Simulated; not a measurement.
## KF (Pm-3m): phonons and vibrational spectra

The cell of KF (Pm-3m) is at rest. What are its phonons?

Method: DFT PBEsol, scalar-relativistic, plane waves, PAW.

## Step 1: The structure

It takes space group Pm-3m (No. 221, cubic). Conventional cell: a = 3.176 Å, b = 3.176 Å, c = 3.176 Å, α = 90.00°, β = 90.00°, γ = 90.00°. K has 8 F at 2.75 Å nearest. Nearest to F lie 8 K at 2.75 Å. Farther neighbours and most contacts between anions are not listed.

## Step 2: Response at finite wavevector

The cell comes from relaxations at this level that are not shown. Stability and thermal properties need the whole zone. Linear response on a 4×4×4 q mesh gives force constants as far as a supercell of that size would.

Input file input.yaml:

```yaml
crystal:
  lattice:
    - [3.1761675711, 0.0, 0.0]
    - [0.0, 3.1761675711, 0.0]
    - [0.0, 0.0, 3.1761675711]
  atoms:
    - { symbol: K, position: [0.0, 0.0, 0.0] }
    - { symbol: F, position: [0.5, 0.5, 0.5] }
kpoints:
  mp_grid: { grid: [8, 8, 8] }
hamiltonian:
  xc: pbesol
scf:
  occupations: { method: fixed }
output:
  eigenvalues: true
phonons:
  method: dfpt
  dielectric: true
  rigid_motions: translations
  raman: true
  qmesh: [4, 4, 4]
  temperatures: { t_max: 1000, t_step: 50 }
  qpath:
    path:
      - [[0.0, 0.0, 0.0], [0.0, 0.5, 0.0], [0.5, 0.5, 0.0], [0.0, 0.0, 0.0], [0.5, 0.5, 0.5], [0.0, 0.5, 0.0]]
      - [[0.5, 0.5, 0.5], [0.5, 0.5, 0.0]]
    npoints: 10
```

The run is started by

```console
$ dft run input.yaml --threads 4 --pin off --max-ram 7168MiB --backend cpu --events-out ev --progress --plain --runs-dir out
```

Numbers of over 12 decimals in the logs are rounded to 6 here.

The log of the run:

```text
Engine: dft, aarch64-unknown-linux-gnu
Pseudopotentials: kind: paw
Pseudopotential: K, paw, valence charge 9, recommended cutoff 420 eV (normal), K.paw
Pseudopotential: F, paw, valence charge 7, recommended cutoff 420 eV (normal), F.paw
Functional definition: PBEsol
  exchange = pbesol_x
  correlation = pbesol_c
Crystal: 2 atoms, lattice volume = 32.041 Å³
Basis set: ecut = 420 eV, 619 PW (Γ), exchange–correlation on 48×48×48 points (8 copies of the dense FFT grid, shifted against one another)
Bands: 12, of which v1, the nominal top of the filled ones, is band 8 counted from 1 (7 counted from 0)
Symmetry: 48 space group operations
k-points: 75 of 512 (irreducible under 8 space group operations, time reversal used)
Non-local potential: K, projectors of the file, l = 0: 3, l = 1: 2, l = 2: 2
Non-local potential: F, projectors of the file, l = 0: 2, l = 1: 2, l = 2: 1
PAW form: soft (Blöchl's): semilocal exchange-correlation on the pseudo side does not see the compensation charge
PAW frozen core: K, regenerated for the run's functional, and the local potential with it (the file was generated under x = pbe(κ = 0.804, μ = 0.219515), c = pbe(β = 0.066725))
PAW frozen core: F, regenerated for the run's functional, and the local potential with it (the file was generated under x = pbe(κ = 0.804, μ = 0.219515), c = pbe(β = 0.066725))
PAW one-centre angular grid: K, 110 points (default); XC on 64 Gauss nodes
PAW one-centre angular grid: F, 110 points (default); XC on 64 Gauss nodes
Initial density: superposition of atomic densities (neutral atoms: chi_scale 0, normalization atom), corrected by the library's trained network
Initial wavefunctions: pseudopotential atomic-orbital guess
Functional: x = pbesol(κ = 0.804, μ = 0.123457), c = pbesol(β = 0.046)
SCF iter   1: F=—  HF=-2318.954434 eV  |F-HF|=—  |Δ(HF+E_count)|=         —  Δρ=1.30e-2  dr2=3.76e-2  ethr=1.77e-3  ⟨swp⟩=4.2  Hψ=4919  notcnv=0  defer=77
preconditioner: auto → none  [insulator: Δε(μ)=6.440 eV  Ē_g=17.755 eV  n_scr=6 (ndim 8)  ℏωp=24.5 eV  f_vac=0.000  ε∞_Penn≈2.9]
SCF iter   2: F=—  HF=-2318.944870 eV  |F-HF|=—  |Δ(HF+E_count)|=   9.56e-3  Δρ=7.26e-3  dr2=9.59e-3  ethr=2.35e-4  ⟨swp⟩=2.0  Hψ=2180  notcnv=0  defer=125
SCF iter   3: F=—  HF=-2318.942130 eV  |F-HF|=—  |Δ(HF+E_count)|=   2.74e-3  Δρ=1.08e-3  dr2=2.93e-4  ethr=5.99e-5  ⟨swp⟩=2.0  Hψ=1498  notcnv=0  defer=140
SCF iter   4: F=—  HF=-2318.942117 eV  |F-HF|=—  |Δ(HF+E_count)|=   1.35e-5  Δρ=3.59e-4  dr2=1.68e-5  ethr=1.83e-6  ⟨swp⟩=2.0  Hψ=1526  notcnv=0  defer=141
SCF iter   5: F=—  HF=-2318.942115 eV  |F-HF|=—  |Δ(HF+E_count)|=   1.77e-6  Δρ=1.03e-4  dr2=2.95e-6  ethr=1.05e-7  ⟨swp⟩=2.0  Hψ=1425  notcnv=0  defer=1
SCF iter   6: F=—  HF=-2318.942113 eV  |F-HF|=—  |Δ(HF+E_count)|=   2.06e-6  Δρ=2.55e-5  dr2=1.84e-7  ethr=1.84e-8  ⟨swp⟩=2.5  Hψ=1331  notcnv=0
SCF iter   7: F=—  HF=-2318.942115 eV  |F-HF|=—  |Δ(HF+E_count)|=   2.17e-6  Δρ=3.79e-6  dr2=3.96e-9  ethr=1.15e-9  ⟨swp⟩=2.1  Hψ=1173  notcnv=0
SCF iter   8: F=-2318.942115 eV  HF=-2318.942115 eV  |F-HF|=1.05e-11  |Δ(HF+E_count)|=  4.10e-10  Δρ=2.59e-7  dr2=1.89e-11  ethr=1.00e-12  ⟨swp⟩=4.1  Hψ=4209  notcnv=0
SCF 1 converged in 8 iterations: F = -2318.942115 eV  dr2 = 1.89e-11
  greatest PAW one-centre occupation: 0.987 electrons in one spin orbital (limit 2), on the K atom at site 0 (counted from 0), in its partial waves of l = 0
DFPT response loops at Γ: preconditioner auto → none (the input reference at scf.mixing.eps_inf says where Resta's filter doesn't serve); β = 0.50; Broyden in place of MSR1
── the response to a field inside a basis, on 8×8×8 k-points: an SCF that follows is theirs, and a resumed run solves both again ──
Bands: 9, of which v1, the nominal top of the filled ones, is band 8 counted from 1 (7 counted from 0)
k-points: 20 of 512
Initial density: handed on by an earlier stage of this run
Initial wavefunctions: pseudopotential atomic-orbital guess (no wavefunctions were taken with the density)
Eigensolver: Dense (20 Hₖ)
SCF iter   1: F=—  HF=-2318.944077 eV  |F-HF|=—  |Δ(HF+E_count)|=         —  Δρ=6.51e-4  dr2=2.15e-5  ethr=1.00e-1
preconditioner: auto → none  [insulator: Δε(μ)=7.057 eV  Ē_g=16.522 eV  n_scr=6 (ndim 8)  ℏωp=24.5 eV  f_vac=0.000  ε∞_Penn≈3.2]
SCF iter   2: F=—  HF=-2318.944079 eV  |F-HF|=—  |Δ(HF+E_count)|=   2.13e-6  Δρ=2.70e-4  dr2=9.51e-6  ethr=1.35e-7
SCF iter   3: F=—  HF=-2318.944080 eV  |F-HF|=—  |Δ(HF+E_count)|=   8.69e-7  Δρ=1.68e-4  dr2=2.12e-6  ethr=5.94e-8
SCF iter   4: F=—  HF=-2318.944080 eV  |F-HF|=—  |Δ(HF+E_count)|=   6.30e-8  Δρ=1.15e-5  dr2=1.23e-8  ethr=1.32e-8
SCF iter   5: F=—  HF=-2318.944080 eV  |F-HF|=—  |Δ(HF+E_count)|=   9.96e-9  Δρ=2.18e-6  dr2=4.74e-10  ethr=7.68e-11
SCF iter   6: F=-2318.944080 eV  HF=-2318.944080 eV  |F-HF|=1.82e-12  |Δ(HF+E_count)|=  4.22e-10  Δρ=1.12e-7  dr2=1.83e-12  ethr=2.96e-12
SCF 1 converged in 6 iterations: F = -2318.944080 eV  dr2 = 1.83e-12
DFPT response loops at Γ: mixed as the last ones told, above
DFPT response loops at Γ: mixed as the last ones told, above
DFPT response loops at Γ: mixed as the last ones told, above
NSCF: frozen V_eff on 35 k-points
NSCF: frozen V_eff on 400 k-points
DFPT response loops at q = (0, 0, 0.25) (fractional): mixed as the last ones told, above
NSCF: frozen V_eff on 250 k-points
DFPT response loops at q = (0, 0, -0.5) (fractional): mixed as the last ones told, above
NSCF: frozen V_eff on 640 k-points
DFPT response loops at q = (0, 0.25, 0.25) (fractional): mixed as the last ones told, above
NSCF: frozen V_eff on 400 k-points
DFPT response loops at q = (0, 0.25, -0.5) (fractional): mixed as the last ones told, above
NSCF: frozen V_eff on 250 k-points
DFPT response loops at q = (0, -0.5, -0.5) (fractional): mixed as the last ones told, above
NSCF: frozen V_eff on 576 k-points
DFPT response loops at q = (0.25, 0.25, 0.25) (fractional): mixed as the last ones told, above
NSCF: frozen V_eff on 640 k-points
DFPT response loops at q = (0.25, 0.25, -0.5) (fractional): mixed as the last ones told, above
NSCF: frozen V_eff on 400 k-points
DFPT response loops at q = (0.25, -0.5, -0.5) (fractional): mixed as the last ones told, above
NSCF: frozen V_eff on 150 k-points
DFPT response loops at q = (-0.5, -0.5, -0.5) (fractional): mixed as the last ones told, above
SCF converged after 8 iterations
Free energy (F): -2318.942115 eV
Harris-Foulkes:  -2318.942115 eV  (|F-HF|=1.05e-11)
Internal energy: -2318.942115 eV  (E = F + TS)
E sigma→0 (E₀):  -2318.942115 eV
Fermi energy:    3.173273 eV
--- Per-component energies (eV) ---
  E_band       = -103.016231
  E_kinetic    = 461.269708
  E_local      = -977.791204  (includes V_loc(G=0)·N_el)
  E_nonlocal   = 87.216734
  E_hartree    = 343.998316
  E_xc         = -213.393424
  E_vxc        = -266.792360  (∫ρ·V_xc dr)
  E_paw        = -955.229301  (= ΣΔE_a)
  E_vpaw       = -94.917912  (= ΣTr[D̂ρ^β])
  E_aug_tail   = 0.002020  (compensation charges beyond the density's cutoff)
  E_ewald      = -1065.165292
  E_core_change = 0.150328  (= ΣΔE_core)
  E_smearing   = -0.000000  (= −TS)
  E_closure    = 0.000000  (closes the sum)
  Σ components = -2318.942115   (vs F -2318.942115, Δ=0.00e0)
--- Band table (eV; the first three rows and the last of 75) ---
  k-point 0: bands = [... 4 lower, -6.4702, 3.1384, 3.1384, 3.1384, 9.8304, 11.4722, 11.4722, 17.3053]
  k-point 1: bands = [... 4 lower, -6.4493, 2.9067, 3.1168, 3.1168, 10.2742, 11.6027, 11.8731, 17.0445]
  k-point 2: bands = [... 4 lower, -6.3981, 2.4102, 3.0624, 3.0624, 11.3360, 11.9511, 12.9139, 16.5054]
  k-point 74: bands = [... 4 lower, -7.1686, 1.9694, 1.9694, 1.9694, 13.8876, 13.8876, 13.8876, 18.9953]
--- Phonons (Γ-DFPT): 2 representative perturbations + reference, on 75 of 512 k-points (Σ response iterations 7) ---
  k mesh reduced under 8 symmetry operations, with k and −k counted as one. Each operation leaves every solved perturbation unchanged. A smaller set is not considered because the run solves the response to a homogeneous field
  ASR residual: 2.966e-4 → 0.000e0 eV/Å²; symmetrization residual: 3.643e-6 eV/Å²
  ASR residual per site (eV/Å²): 2.97e-4 2.04e-4
  Γ frequencies (cm⁻¹): 0.00 0.00 0.00 146.57 146.57 146.57
  ε∞ (high-frequency dielectric tensor):
        2.222832    -0.000000     0.000000
        0.000000     2.222832     0.000000
        0.000000     0.000000     2.222832
  ε⁰ (static dielectric tensor: ions relaxed, cell fixed):
       10.035398     0.000000     0.000000
        0.000000    10.035398     0.000000
        0.000000     0.000000    10.035398
  ε⁰ − ε∞ (ionic part):
        7.812565     0.000000     0.000000
        0.000000     7.812565     0.000000
        0.000000     0.000000     7.812565
  softest optical mode at Γ: 146.57 cm⁻¹; the repairs (sum rule, projections) moved no ω² at Γ by more than (1.80 cm⁻¹)²
  Born effective charges Z* (e; rows j = field, columns β = displacement):
    site 0:
         1.18207    0.00000    0.00000
         0.00000    1.18207    0.00000
         0.00000    0.00000    1.18207
    site 1:
        -1.18207   -0.00000   -0.00000
        -0.00000   -1.18207    0.00000
         0.00000    0.00000   -1.18207
  Z* charge neutrality: 2.797e-5 e pre-enforcement
  k-mesh period / interband length: 25.4 Å / 0.89 Å = 28.67 at k = (0.0000, 0.0000, 0.0000), direct gap 6.692 eV — 14 or more, which is no proof of convergence
  Raman tensors (in the event stream and the table raman_tensors.tsv): an entry may err by 2.9e-4 Å², one of the second-order susceptibility by 2.2e-20 pm/V (basis, points and sum rule); their sum over the sites missed zero by 8.978e-22 Å² ahead of its enforcement
  optical modes at Γ without the LO–TO term, one row a degenerate level:
      ω (cm⁻¹)  modes    IR ((D/Å)²/amu)  static Raman (Å⁴/amu)  depolarisation
        146.57      3             7.5639                 0.0000               —
  optical modes at Γ + LO–TO along q̂ = [1.0000, 0.0000, 0.0000]:
      ω (cm⁻¹)  modes    IR ((D/Å)²/amu)  static Raman (Å⁴/amu)  depolarisation
        146.57      2             5.0426                 0.0000               —
        311.43      1             2.5213                 0.0000               —
  optical modes at Γ + LO–TO along q̂ = [0.0000, 1.0000, 0.0000]:
      ω (cm⁻¹)  modes    IR ((D/Å)²/amu)  static Raman (Å⁴/amu)  depolarisation
        146.57      2             5.0426                 0.0000               —
        311.43      1             2.5213                 0.0000               —
  optical modes at Γ + LO–TO along q̂ = [0.0000, 0.0000, 1.0000]:
      ω (cm⁻¹)  modes    IR ((D/Å)²/amu)  static Raman (Å⁴/amu)  depolarisation
        146.57      2             5.0426                 0.0000               —
        311.43      1             2.5213                 0.0000               —
--- Phonons (arbitrary-q DFPT): 10 irreducible q on the 4×4×4 mesh ---
  q = [0.0000, 0.0000, 0.0000] (star 1, of the zone-centre solve; hermiticity 7.21e-6, symmetrization 6.07e-14): -0.00 -0.00 0.00 146.57 146.57 146.57
  q = [0.0000, 0.0000, 0.2500] (star 6, 4 solved perturbations in 640 linear systems a pass and spin channel, the states on 200 of 512 k-point pairs; hermiticity 9.63e-7, symmetrization 2.02e-13): 42.41 42.41 136.70 136.70 140.82 300.21
  q = [0.0000, 0.0000, -0.5000] (star 3, 4 solved perturbations in 400 linear systems a pass and spin channel, the states on 125 of 512 k-point pairs; hermiticity 5.73e-14, symmetrization 1.87e-13): 65.72 65.72 123.22 123.22 217.58 274.09
  q = [0.0000, 0.2500, 0.2500] (star 12, 4 solved perturbations in 1000 linear systems a pass and spin channel, the states on 320 of 512 k-point pairs; hermiticity 1.41e-6, symmetrization 5.49e-14): 47.31 126.86 126.86 142.47 175.98 263.10
  q = [0.0000, 0.2500, -0.5000] (star 12, 6 solved perturbations on 200 of 512 k-point pairs; hermiticity 2.22e-7, symmetrization 8.05e-14): 55.57 114.41 132.54 171.31 195.89 240.94
  q = [0.0000, -0.5000, -0.5000] (star 3, 4 solved perturbations in 400 linear systems a pass and spin channel, the states on 125 of 512 k-point pairs; hermiticity 2.75e-7, symmetrization 2.46e-13): 43.10 104.80 172.26 172.26 205.07 205.07
  q = [0.2500, 0.2500, 0.2500] (star 8, 2 solved perturbations on 288 of 512 k-point pairs; hermiticity 3.20e-7, symmetrization 2.26e-13): 123.54 123.54 138.25 172.62 172.62 234.15
  q = [0.2500, 0.2500, -0.5000] (star 12, 4 solved perturbations in 1000 linear systems a pass and spin channel, the states on 320 of 512 k-point pairs; hermiticity 6.45e-7, symmetrization 4.60e-14): 119.49 129.78 167.63 169.66 181.81 223.13
  q = [0.2500, -0.5000, -0.5000] (star 6, 4 solved perturbations in 640 linear systems a pass and spin channel, the states on 200 of 512 k-point pairs; hermiticity 6.05e-8, symmetrization 8.80e-14): 116.44 164.30 164.30 167.17 205.30 205.30
  q = [-0.5000, -0.5000, -0.5000] (star 1, 2 solved perturbations on 75 of 512 k-point pairs; hermiticity 1.98e-13, symmetrization 7.11e-13): 155.92 155.92 155.92 205.58 205.58 205.58
  sum rule: each row above includes the acoustic sum rule's correction from the zone centre's row sums; it moved no ω² by more than (1.71 cm⁻¹)²
  mesh force constants: q→R imaginary residual 1.06e-19; ASR residual 2.966e-4 → 0.000e0 eV/Å²; symmetrization residual 1.776e-15 eV/Å²
  interpolated dispersion: 63 rows × 6 modes
  density of states and harmonic sums: on the 20×20×20 q-mesh, interpolated from the force constants of a 4×4×4 supercell (with the dipole–dipole term)
  largest difference from the sums on the solved wave vectors: F 4.62e-3 eV, S 8.65e-6 and C_V 3.99e-6 eV/K
  zero-point energy: 0.057465 eV/cell   skipped modes (ω ≤ 0): 3   left out of the sums: 6.25e-5 of the cell's modes: C_V's classical limit lies that fraction below 3 k_B per atom; for a crystal, a wire or a layer, F and S can be off by more, and a phonons.interpolated_qmesh denser along its periods is the remedy for the sampling
```

Wall time 2.3 min (4 threads of Arm Neoverse V2, shared host); peak memory 0.66 GiB; 4.3 min of CPU time.

The column dr2 measures how far the density is from self-consistency, as an energy; F and HF (Harris–Foulkes) agree once it is small.

Numbers from this step:

```yaml
gap_on_the_k_mesh: 6.657 eV
volume_per_atom: 16.02 Å³
sum_rule_residual_before_enforcement: 2.97e-4 eV/Å²
miss_of_the_charge_sum_rule: 2.80e-5 e
lowest_frequency_on_the_path: 0 cm⁻¹
point_group: m-3m
highest_frequency_on_the_path_or_at_a_solved_wavevector: 311.4 cm⁻¹
mean_frequency: 154.5 cm⁻¹
debye_temperature_second_moment: 306 K
logarithmic_mean_frequency: 142.3 cm⁻¹
highest_optical_mode_at_the_zone_centre_no_lo_to_term: 146.6 cm⁻¹
lowest_optical_zone_centre_mode: 146.6 cm⁻¹
mean_high_frequency_dielectric_constant: 2.223
largest_born_charge_third_of_the_trace: 1.182 e
mean_static_dielectric_constant: 10.04
top_of_the_zone_centre_spectrum_with_the_field: 311.4 cm⁻¹
```

Optical modes at the zone centre, without and with the macroscopic field of the longitudinal modes; each column is sorted by frequency, so a row need not hold one and the same mode. Modes with and without the field, by row:

```tsv
rank among optical modes	no field (cm⁻¹)	q along (1, 0, 0) (cm⁻¹)
1	146.6	146.6
2	146.6	146.6
3	146.6	311.4
```

Born charge (rows field, columns displacement) (e), principal values of the symmetric part by kind of site:

```tsv
atom	atoms with these values	low	middle	high	mean
K1	1	1.18	1.18	1.18	1.18
F2	1	-1.18	-1.18	-1.18	-1.18
```

In full for F2:

```
-1.18  0.00  0.00
 0.00 -1.18  0.00
 0.00  0.00 -1.18
```

High-frequency dielectric tensor:

```
2.22 0.00 0.00
0.00 2.22 0.00
0.00 0.00 2.22
```

Static dielectric tensor (ions relaxed, fixed cell):

```
10.04  0.00  0.00
 0.00 10.04  0.00
 0.00  0.00 10.04
```

Transverse modes. Infrared lines, with heights relative to the strongest:

```tsv
position (cm⁻¹)	label	relative intensity
147	T1u	100
```

Frequencies (cm⁻¹) solved at each irreducible wavevector; negative means imaginary. Frequencies by wavevector, by row:

```tsv
q in reciprocal lattice units	star	mode 1	mode 2	mode 3	mode 4	mode 5	mode 6
0 0 0	1	0	0	0	146.6	146.6	146.6
0 0 0.25	6	42.4	42.4	136.7	136.7	140.8	300.2
0 0 -0.5	3	65.7	65.7	123.2	123.2	217.6	274.1
0 0.25 0.25	12	47.3	126.9	126.9	142.5	176	263.1
0 0.25 -0.5	12	55.6	114.4	132.5	171.3	195.9	240.9
0 -0.5 -0.5	3	43.1	104.8	172.3	172.3	205.1	205.1
0.25 0.25 0.25	8	123.5	123.5	138.2	172.6	172.6	234.2
0.25 0.25 -0.5	12	119.5	129.8	167.6	169.7	181.8	223.1
0.25 -0.5 -0.5	6	116.4	164.3	164.3	167.2	205.3	205.3
-0.5 -0.5 -0.5	1	155.9	155.9	155.9	205.6	205.6	205.6
```

(Part 1 of 2 ends here.)

[Logs are printed without paths, hosts, clocks, repeated set-up lines and the standing remarks that a program may print on its own settings, such as how far it seeks lower states.]

[Hosts, paths, dates, database ids (printed as entryN), source tags and the programs' standing remarks are cut or masked in the printed files.]
